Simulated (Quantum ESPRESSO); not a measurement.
# Li2O: deformation potentials from strained cells

Aim: how do the band edges of Li2O move and split under small strains?

Program: Quantum ESPRESSO 7.5. Level of theory: DFT PBE, scalar-relativistic, plane waves, PseudoDojo norm-conserving pseudopotentials, table sr-pbe-0.4.1-standard. Results are calculated unless marked as measured.

This is a report of a sequence of runs, with most program output left out.

## (1) Starting point

Symmetry: Fm-3m, No. 225, cubic system. Conventional cell: a = 4.610 Å, b = 4.610 Å, c = 4.610 Å, α = 90.00°, β = 90.00°, γ = 90.00°. Li has 4 O at 2.00 Å nearest. O has 8 Li at 2.00 Å nearest. Farther neighbours and most contacts between anions are not listed.

## (2) Ground state

The self-consistent density of the unstrained cell, on which its band runs build.

File scf.in:

```
&control
   calculation = 'scf'
   prefix = 'x'
   outdir = './tmp'
   pseudo_dir = './pseudo'
   tprnfor = .true.
   tstress = .true.
/
&system
   ibrav = 0
   nat = 3
   ntyp = 2
   ecutwfc = 84.0
   occupations = 'fixed'
   nbnd = 8
/
&electrons
   conv_thr = 1.0d-12
   mixing_beta = 0.7
   electron_maxstep = 100
/
ATOMIC_SPECIES
 Li      6.9400  Li.upf
 O      15.9990  O.upf
CELL_PARAMETERS angstrom
     0.000000000    2.305000000    2.305000000
     2.305000000    0.000000000    2.305000000
     2.305000000    2.305000000    0.000000000
ATOMIC_POSITIONS crystal
 Li     0.250000000   0.250000000   0.250000000
 Li     0.750000000   0.750000000   0.750000000
 O      0.000000000   0.000000000   0.000000000
K_POINTS automatic
 8 8 8 0 0 0
```

The run is started by

```
$ OMP_NUM_THREADS=1 mpirun -n 4 pw.x -nk 4 -in scf.in > scf.out
```

It took 2.6 s on 4 MPI ranks of Intel Xeon 6975P-C (Granite Rapids), shared host; peak memory 0.08 GiB; 9.6 s of CPU time.

This step gave:

```
free energy                  : -845.4445 eV
energy per atom              : -281.8148 eV
volume per atom              : 8.164 Å³
pressure                     : 0.624 GPa
gap on the ground-state mesh : 5.019 eV
```

At this level the gap is 5.02 eV on the k-mesh of the self-consistent run, which can miss the band edges.

## (3) Curvature at the band edges

Central differences along 13 directions give the curvature at each extremum. Two step lengths are used, which the caption names.

File bands.in:

```
&control
  verbosity = 'high'
   calculation = 'bands'
   prefix = 'x'
   outdir = './tmp'
   pseudo_dir = './pseudo'
/
&system
  nbnd = 15
   ibrav = 0
   nat = 3
   ntyp = 2
   ecutwfc = 84.0
   occupations = 'fixed'
/
&electrons
  diago_full_acc = .true.
  diago_thr_init = 1.0d-9
   conv_thr = 1.0d-12
   mixing_beta = 0.7
   electron_maxstep = 100
/
ATOMIC_SPECIES
 Li      6.9400  Li.upf
 O      15.9990  O.upf
CELL_PARAMETERS angstrom
     0.000000000    2.305000000    2.305000000
     2.305000000    0.000000000    2.305000000
     2.305000000    2.305000000    0.000000000
ATOMIC_POSITIONS crystal
 Li     0.250000000   0.250000000   0.250000000
 Li     0.750000000   0.750000000   0.750000000
 O      0.000000000   0.000000000   0.000000000
K_POINTS crystal
 159
   0.000000000 -0.500000000 -0.500000000 1
   0.000000000 -0.485325914 -0.485325914 1
   0.014674086 -0.500000000 -0.485325914 1
   0.014674086 -0.485325914 -0.500000000 1
   0.010376146 -0.489623854 -0.479247709 1
  -0.010376146 -0.489623854 -0.500000000 1
   0.010376146 -0.479247709 -0.489623854 1
  -0.010376146 -0.500000000 -0.489623854 1
      [... 151 more points cut here ...]
```

The run is started by

```
$ OMP_NUM_THREADS=1 mpirun -n 4 pw.x -nk 4 -in bands.in > bands.out
```

The job ended after 5.1 s (4 MPI ranks; peak memory 0.09 GiB; 20 s of CPU time).

This step gave:

| Property | Result |
| --- | --- |
| gap | 5.019 eV |
| least direct gap at the extrema | 5.326 eV |

Principal masses from central differences at 0.008 and 0.03 1/Å; none where several bands meet, where no mass tensor could be fitted or where the gap at the point is too small for a parabola; 0.04 and 0.08 1/Å away from Γ, extrapolated to zero step, since the plane-wave count jumps with k. Band extrema:

| band | point | k1 | k2 | k3 | valleys in the zone | degeneracy | E - E_VBM (eV) | direct gap there (eV) | m1 (m_e) | m2 (m_e) | m3 (m_e) | DOS mass of one valley (m_e) | conductivity mass (m_e) | non-parabolicity (1/eV) |
| --- | --- | --- | --- | --- | --- | --- | --- | --- | --- | --- | --- | --- | --- | --- |
| conduction | X | 0 | 0.5 | 0.5 | 3 | 1 | 5.019 | 6.404 | 0.437 | 0.437 | 0.844 | 0.544 | 0.52 | - |
| conduction | Γ | 0 | 0 | 0 | 1 | 1 | 5.326 | 5.326 | 0.732 | 0.732 | 0.732 | 0.732 | 0.732 | - |
| valence | Γ | 0 | 0 | 0 | 1 | 3 | 0 | 5.326 | - | - | - | - | - | - |

The refined gap is 5.019 eV, within a few meV of the value on the ground-state mesh. The valence top is threefold here, which spin–orbit coupling would split.

## (4) Ground state of the strained cell: uniform, +1 %

Uniform scaling of the cell gives the volume potentials and the stiffness against it.

The cell differs from the one that the last finished run ended in (a 3.260 → 3.292 Å, b 3.260 → 3.292 Å, c 3.260 → 3.292 Å).

Changes to scf.in since step 2:

```diff
@@ -17,3 +17,3 @@
 &electrons
-   conv_thr = 1.0d-12
+   conv_thr = 1.0d-10
    mixing_beta = 0.7
@@ -25,5 +25,5 @@
 CELL_PARAMETERS angstrom
-     0.000000000    2.305000000    2.305000000
-     2.305000000    0.000000000    2.305000000
-     2.305000000    2.305000000    0.000000000
+     0.000000000    2.328050000    2.328050000
+     2.328050000    0.000000000    2.328050000
+     2.328050000    2.328050000    0.000000000
 ATOMIC_POSITIONS crystal
```

The run is started by

```
$ OMP_NUM_THREADS=1 mpirun -n 4 pw.x -nk 4 -in scf.in > scf.out
```

It took 2.8 s on 4 MPI ranks; peak memory 0.41 GiB.

The run ends at a pressure of -1.69 GPa.

## (5) Strained cell: uniform, +1 %

The levels at the band extrema in this cell.

File bands.in:

```
&control
  verbosity = 'high'
   calculation = 'bands'
   prefix = 'x'
   outdir = './tmp'
   pseudo_dir = './pseudo'
/
&system
  nbnd = 14
   ibrav = 0
   nat = 3
   ntyp = 2
   ecutwfc = 84.0
   occupations = 'fixed'
/
&electrons
  diago_full_acc = .true.
  diago_thr_init = 1.0d-9
   conv_thr = 1.0d-10
   mixing_beta = 0.7
   electron_maxstep = 100
/
ATOMIC_SPECIES
 Li      6.9400  Li.upf
 O      15.9990  O.upf
CELL_PARAMETERS angstrom
     0.000000000    2.328050000    2.328050000
     2.328050000    0.000000000    2.328050000
     2.328050000    2.328050000    0.000000000
ATOMIC_POSITIONS crystal
 Li     0.250000000   0.250000000   0.250000000
 Li     0.750000000   0.750000000   0.750000000
 O      0.000000000   0.000000000   0.000000000
K_POINTS crystal
 5
   0.000000000  0.500000000  0.500000000 1
   0.500000000  0.000000000  0.500000000 1
   0.500000000  0.500000000  0.000000000 1
   0.000000000  0.000000000  0.000000000 1
   0.000000000  0.000000000  0.000000000 1
```

The run is started by

```
$ OMP_NUM_THREADS=1 mpirun -n 4 pw.x -nk 4 -in bands.in > bands.out
```

It took 1.4 s on 4 MPI ranks; peak memory 0.41 GiB.

From the highest filled level of the list; bands 1 to 6 are filled. Levels at the listed points:

| k1 | k2 | k3 | band 4 (eV) | band 5 (eV) | band 6 (eV) | band 7 (eV) | band 8 (eV) | band 9 (eV) |
| --- | --- | --- | --- | --- | --- | --- | --- | --- |
| 0 | 0.5 | 0.5 | -1.574 | -1.336 | -1.336 | 4.958 | 13.32 | 13.32 |
| 0.5 | 0 | 0.5 | -1.574 | -1.336 | -1.336 | 4.958 | 13.32 | 13.32 |
| 0.5 | 0.5 | 0 | -1.574 | -1.336 | -1.336 | 4.958 | 13.32 | 13.32 |
| 0 | 0 | 0 | 0 | 0 | 0 | 5.107 | 11.82 | 11.82 |
| 0 | 0 | 0 | 0 | 0 | 0 | 5.107 | 11.82 | 11.82 |

## (6) Ground state of the strained cell: uniform, -1 %

The same strain reversed: the difference of the two runs gives the linear term.

The cell differs from the one that the last finished run ended in (a 3.292 → 3.227 Å, b 3.292 → 3.227 Å, c 3.292 → 3.227 Å).

Changes to scf.in since step 4:

```diff
@@ -25,5 +25,5 @@
 CELL_PARAMETERS angstrom
-     0.000000000    2.328050000    2.328050000
-     2.328050000    0.000000000    2.328050000
-     2.328050000    2.328050000    0.000000000
+     0.000000000    2.281950000    2.281950000
+     2.281950000    0.000000000    2.281950000
+     2.281950000    2.281950000    0.000000000
 ATOMIC_POSITIONS crystal
```

The run is started by

```
$ OMP_NUM_THREADS=1 mpirun -n 4 pw.x -nk 4 -in scf.in > scf.out
```

Wall time 2.2 s (4 MPI ranks); peak memory 0.41 GiB.

The run ends at a pressure of 3.26 GPa.

## (7) Strained cell: uniform, -1 %

Changes to bands.in since step 5:

```diff
@@ -26,5 +26,5 @@
 CELL_PARAMETERS angstrom
-     0.000000000    2.328050000    2.328050000
-     2.328050000    0.000000000    2.328050000
-     2.328050000    2.328050000    0.000000000
+     0.000000000    2.281950000    2.281950000
+     2.281950000    0.000000000    2.281950000
+     2.281950000    2.281950000    0.000000000
 ATOMIC_POSITIONS crystal
```

The run is started by

```
$ OMP_NUM_THREADS=1 mpirun -n 4 pw.x -nk 4 -in bands.in > bands.out
```

The job ended after 1.3 s (4 MPI ranks; peak memory 0.41 GiB).

From the highest filled level of the list; bands 1 to 6 are filled. Levels at the listed points:

| k1 | k2 | k3 | band 4 (eV) | band 5 (eV) | band 6 (eV) | band 7 (eV) | band 8 (eV) | band 9 (eV) |
| --- | --- | --- | --- | --- | --- | --- | --- | --- |
| 0 | 0.5 | 0.5 | -1.621 | -1.436 | -1.436 | 5.079 | 13.89 | 13.89 |
| 0.5 | 0 | 0.5 | -1.621 | -1.436 | -1.436 | 5.079 | 13.89 | 13.89 |
| 0.5 | 0.5 | 0 | -1.621 | -1.436 | -1.436 | 5.079 | 13.89 | 13.89 |
| 0 | 0 | 0 | 0 | 0 | 0 | 5.554 | 12.18 | 12.18 |
| 0 | 0 | 0 | 0 | 0 | 0 | 5.554 | 12.18 | 12.18 |

## (8) Ground state of the strained cell: along z, +1 %

A stretch along z lowers the symmetry: it can split degenerate edges and shift valleys on the z axis against those on x and y.

The cell differs from the one that the last finished run ended in (a 3.227 → 3.276 Å, b 3.227 → 3.276 Å, c 3.227 → 3.260 Å, γ 60.0 → 59.7°).

Changes to scf.in since step 6:

```diff
@@ -25,5 +25,5 @@
 CELL_PARAMETERS angstrom
-     0.000000000    2.281950000    2.281950000
-     2.281950000    0.000000000    2.281950000
-     2.281950000    2.281950000    0.000000000
+     0.000000000    2.305000000    2.328050000
+     2.305000000    0.000000000    2.328050000
+     2.305000000    2.305000000    0.000000000
 ATOMIC_POSITIONS crystal
```

The run is started by

```
$ OMP_NUM_THREADS=1 mpirun -n 4 pw.x -nk 4 -in scf.in > scf.out
```

Run time: 3.6 s. Hardware: 4 MPI ranks; peak memory 0.41 GiB.

The run ends at a pressure of -0.18 GPa.

## (9) Strained cell: along z, +1 %

Changes to bands.in since step 7:

```diff
@@ -26,5 +26,5 @@
 CELL_PARAMETERS angstrom
-     0.000000000    2.281950000    2.281950000
-     2.281950000    0.000000000    2.281950000
-     2.281950000    2.281950000    0.000000000
+     0.000000000    2.305000000    2.328050000
+     2.305000000    0.000000000    2.328050000
+     2.305000000    2.305000000    0.000000000
 ATOMIC_POSITIONS crystal
```

The run is started by

```
$ OMP_NUM_THREADS=1 mpirun -n 4 pw.x -nk 4 -in bands.in > bands.out
```

It took 1.4 s on 4 MPI ranks; peak memory 0.41 GiB; 5 s of CPU time.

From the highest filled level of the list; bands 1 to 6 are filled. Levels at the listed points:

| k1 | k2 | k3 | band 4 (eV) | band 5 (eV) | band 6 (eV) | band 7 (eV) | band 8 (eV) | band 9 (eV) |
| --- | --- | --- | --- | --- | --- | --- | --- | --- |
| 0 | 0.5 | 0.5 | -1.59 | -1.399 | -1.393 | 4.978 | 13.38 | 13.59 |
| 0.5 | 0 | 0.5 | -1.59 | -1.399 | -1.393 | 4.978 | 13.38 | 13.59 |
| 0.5 | 0.5 | 0 | -1.619 | -1.344 | -1.344 | 5.009 | 13.52 | 13.52 |
| 0 | 0 | 0 | -0.0308 | 0 | 0 | 5.242 | 11.9 | 11.9 |
| 0 | 0 | 0 | -0.0308 | 0 | 0 | 5.242 | 11.9 | 11.9 |

## (10) Ground state of the strained cell: along z, -1 %

The cell differs from the one that the last finished run ended in (a 3.276 → 3.244 Å, b 3.276 → 3.244 Å, α 60.2 → 59.8°, β 60.2 → 59.8°, γ 59.7 → 60.3°).

Changes to scf.in since step 8:

```diff
@@ -25,4 +25,4 @@
 CELL_PARAMETERS angstrom
-     0.000000000    2.305000000    2.328050000
-     2.305000000    0.000000000    2.328050000
+     0.000000000    2.305000000    2.281950000
+     2.305000000    0.000000000    2.281950000
      2.305000000    2.305000000    0.000000000
```

The run is started by

```
$ OMP_NUM_THREADS=1 mpirun -n 4 pw.x -nk 4 -in scf.in > scf.out
```

The job ended after 3.1 s (4 MPI ranks; peak memory 0.41 GiB; 12 s of CPU time).

The run ends at a pressure of 1.47 GPa.

## (11) Strained cell: along z, -1 %

Changes to bands.in since step 9:

```diff
@@ -26,4 +26,4 @@
 CELL_PARAMETERS angstrom
-     0.000000000    2.305000000    2.328050000
-     2.305000000    0.000000000    2.328050000
+     0.000000000    2.305000000    2.281950000
+     2.305000000    0.000000000    2.281950000
      2.305000000    2.305000000    0.000000000
```

The run is started by

```
$ OMP_NUM_THREADS=1 mpirun -n 4 pw.x -nk 4 -in bands.in > bands.out
```

It took 1.3 s on 4 MPI ranks; peak memory 0.41 GiB.

From the highest filled level of the list; bands 1 to 6 are filled. Levels at the listed points:

| k1 | k2 | k3 | band 4 (eV) | band 5 (eV) | band 6 (eV) | band 7 (eV) | band 8 (eV) | band 9 (eV) |
| --- | --- | --- | --- | --- | --- | --- | --- | --- |
| 0 | 0.5 | 0.5 | -1.635 | -1.406 | -1.402 | 5.029 | 13.58 | 13.8 |
| 0.5 | 0 | 0.5 | -1.635 | -1.406 | -1.402 | 5.029 | 13.58 | 13.8 |
| 0.5 | 0.5 | 0 | -1.606 | -1.458 | -1.458 | 4.998 | 13.65 | 13.65 |
| 0 | 0 | 0 | -0.0303 | -0.0303 | 0 | 5.381 | 11.97 | 12.07 |
| 0 | 0 | 0 | -0.0303 | -0.0303 | 0 | 5.381 | 11.97 | 12.07 |

## (12) Ground state of the strained cell: shear along [111], +1 %

A shear along [111] gives the trigonal potential and C44.

The cell differs from the one that the last finished run ended in (a 3.244 → 3.293 Å, b 3.244 → 3.293 Å, c 3.260 → 3.293 Å, α 59.8 → 58.7°, β 59.8 → 58.7°, γ 60.3 → 58.7°).

File relax.in:

```
&control
   calculation = 'relax'
   prefix = 'x'
   outdir = './tmp'
   pseudo_dir = './pseudo'
   tprnfor = .true.
   tstress = .true.
   forc_conv_thr = 1.5d-04
   etot_conv_thr = 1.0d-06
   nstep = 40
/
&system
   ibrav = 0
   nat = 3
   ntyp = 2
   ecutwfc = 84.0
   occupations = 'fixed'
   nbnd = 8
/
&electrons
   conv_thr = 1.0d-10
   mixing_beta = 0.7
   electron_maxstep = 100
/
&ions
/
ATOMIC_SPECIES
 Li      6.9400  Li.upf
 O      15.9990  O.upf
CELL_PARAMETERS angstrom
     0.046100000    2.328050000    2.328050000
     2.328050000    0.046100000    2.328050000
     2.328050000    2.328050000    0.046100000
ATOMIC_POSITIONS crystal
 Li     0.250000000   0.250000000   0.250000000
 Li     0.750000000   0.750000000   0.750000000
 O      0.000000000   0.000000000   0.000000000
K_POINTS automatic
 8 8 8 0 0 0
```

The run is started by

```
$ OMP_NUM_THREADS=1 mpirun -n 4 pw.x -nk 4 -in relax.in > relax.out
```

Wall time 4.3 s (4 MPI ranks); peak memory 0.41 GiB.

## (13) Strained cell: shear along [111], +1 %

Changes to bands.in since step 11:

```diff
@@ -26,5 +26,5 @@
 CELL_PARAMETERS angstrom
-     0.000000000    2.305000000    2.281950000
-     2.305000000    0.000000000    2.281950000
-     2.305000000    2.305000000    0.000000000
+     0.046100000    2.328050000    2.328050000
+     2.328050000    0.046100000    2.328050000
+     2.328050000    2.328050000    0.046100000
 ATOMIC_POSITIONS crystal
```

The run is started by

```
$ OMP_NUM_THREADS=1 mpirun -n 4 pw.x -nk 4 -in bands.in > bands.out
```

The job ended after 1.4 s (4 MPI ranks; peak memory 0.41 GiB).

From the highest filled level of the list; bands 1 to 6 are filled. Levels at the listed points:

| k1 | k2 | k3 | band 4 (eV) | band 5 (eV) | band 6 (eV) | band 7 (eV) | band 8 (eV) | band 9 (eV) |
| --- | --- | --- | --- | --- | --- | --- | --- | --- |
| 0 | 0.5 | 0.5 | -1.635 | -1.47 | -1.339 | 4.993 | 13.41 | 13.73 |
| 0.5 | 0 | 0.5 | -1.635 | -1.47 | -1.339 | 4.993 | 13.41 | 13.73 |
| 0.5 | 0.5 | 0 | -1.635 | -1.47 | -1.339 | 4.993 | 13.41 | 13.73 |
| 0 | 0 | 0 | -0.0748 | 0 | 0 | 5.284 | 11.58 | 12.19 |
| 0 | 0 | 0 | -0.0748 | 0 | 0 | 5.284 | 11.58 | 12.19 |

[end of part 1 of 2]

[Launcher and loader lines and one remark on files are left out of these logs.]

[Logs are printed without paths, hosts, clocks, repeated set-up lines and the standing remarks that a program may print on its own settings, such as how far it seeks lower states.]

[Hosts, paths, dates, database ids (printed as entryN), source tags and the programs' standing remarks are cut or masked in the printed files.]
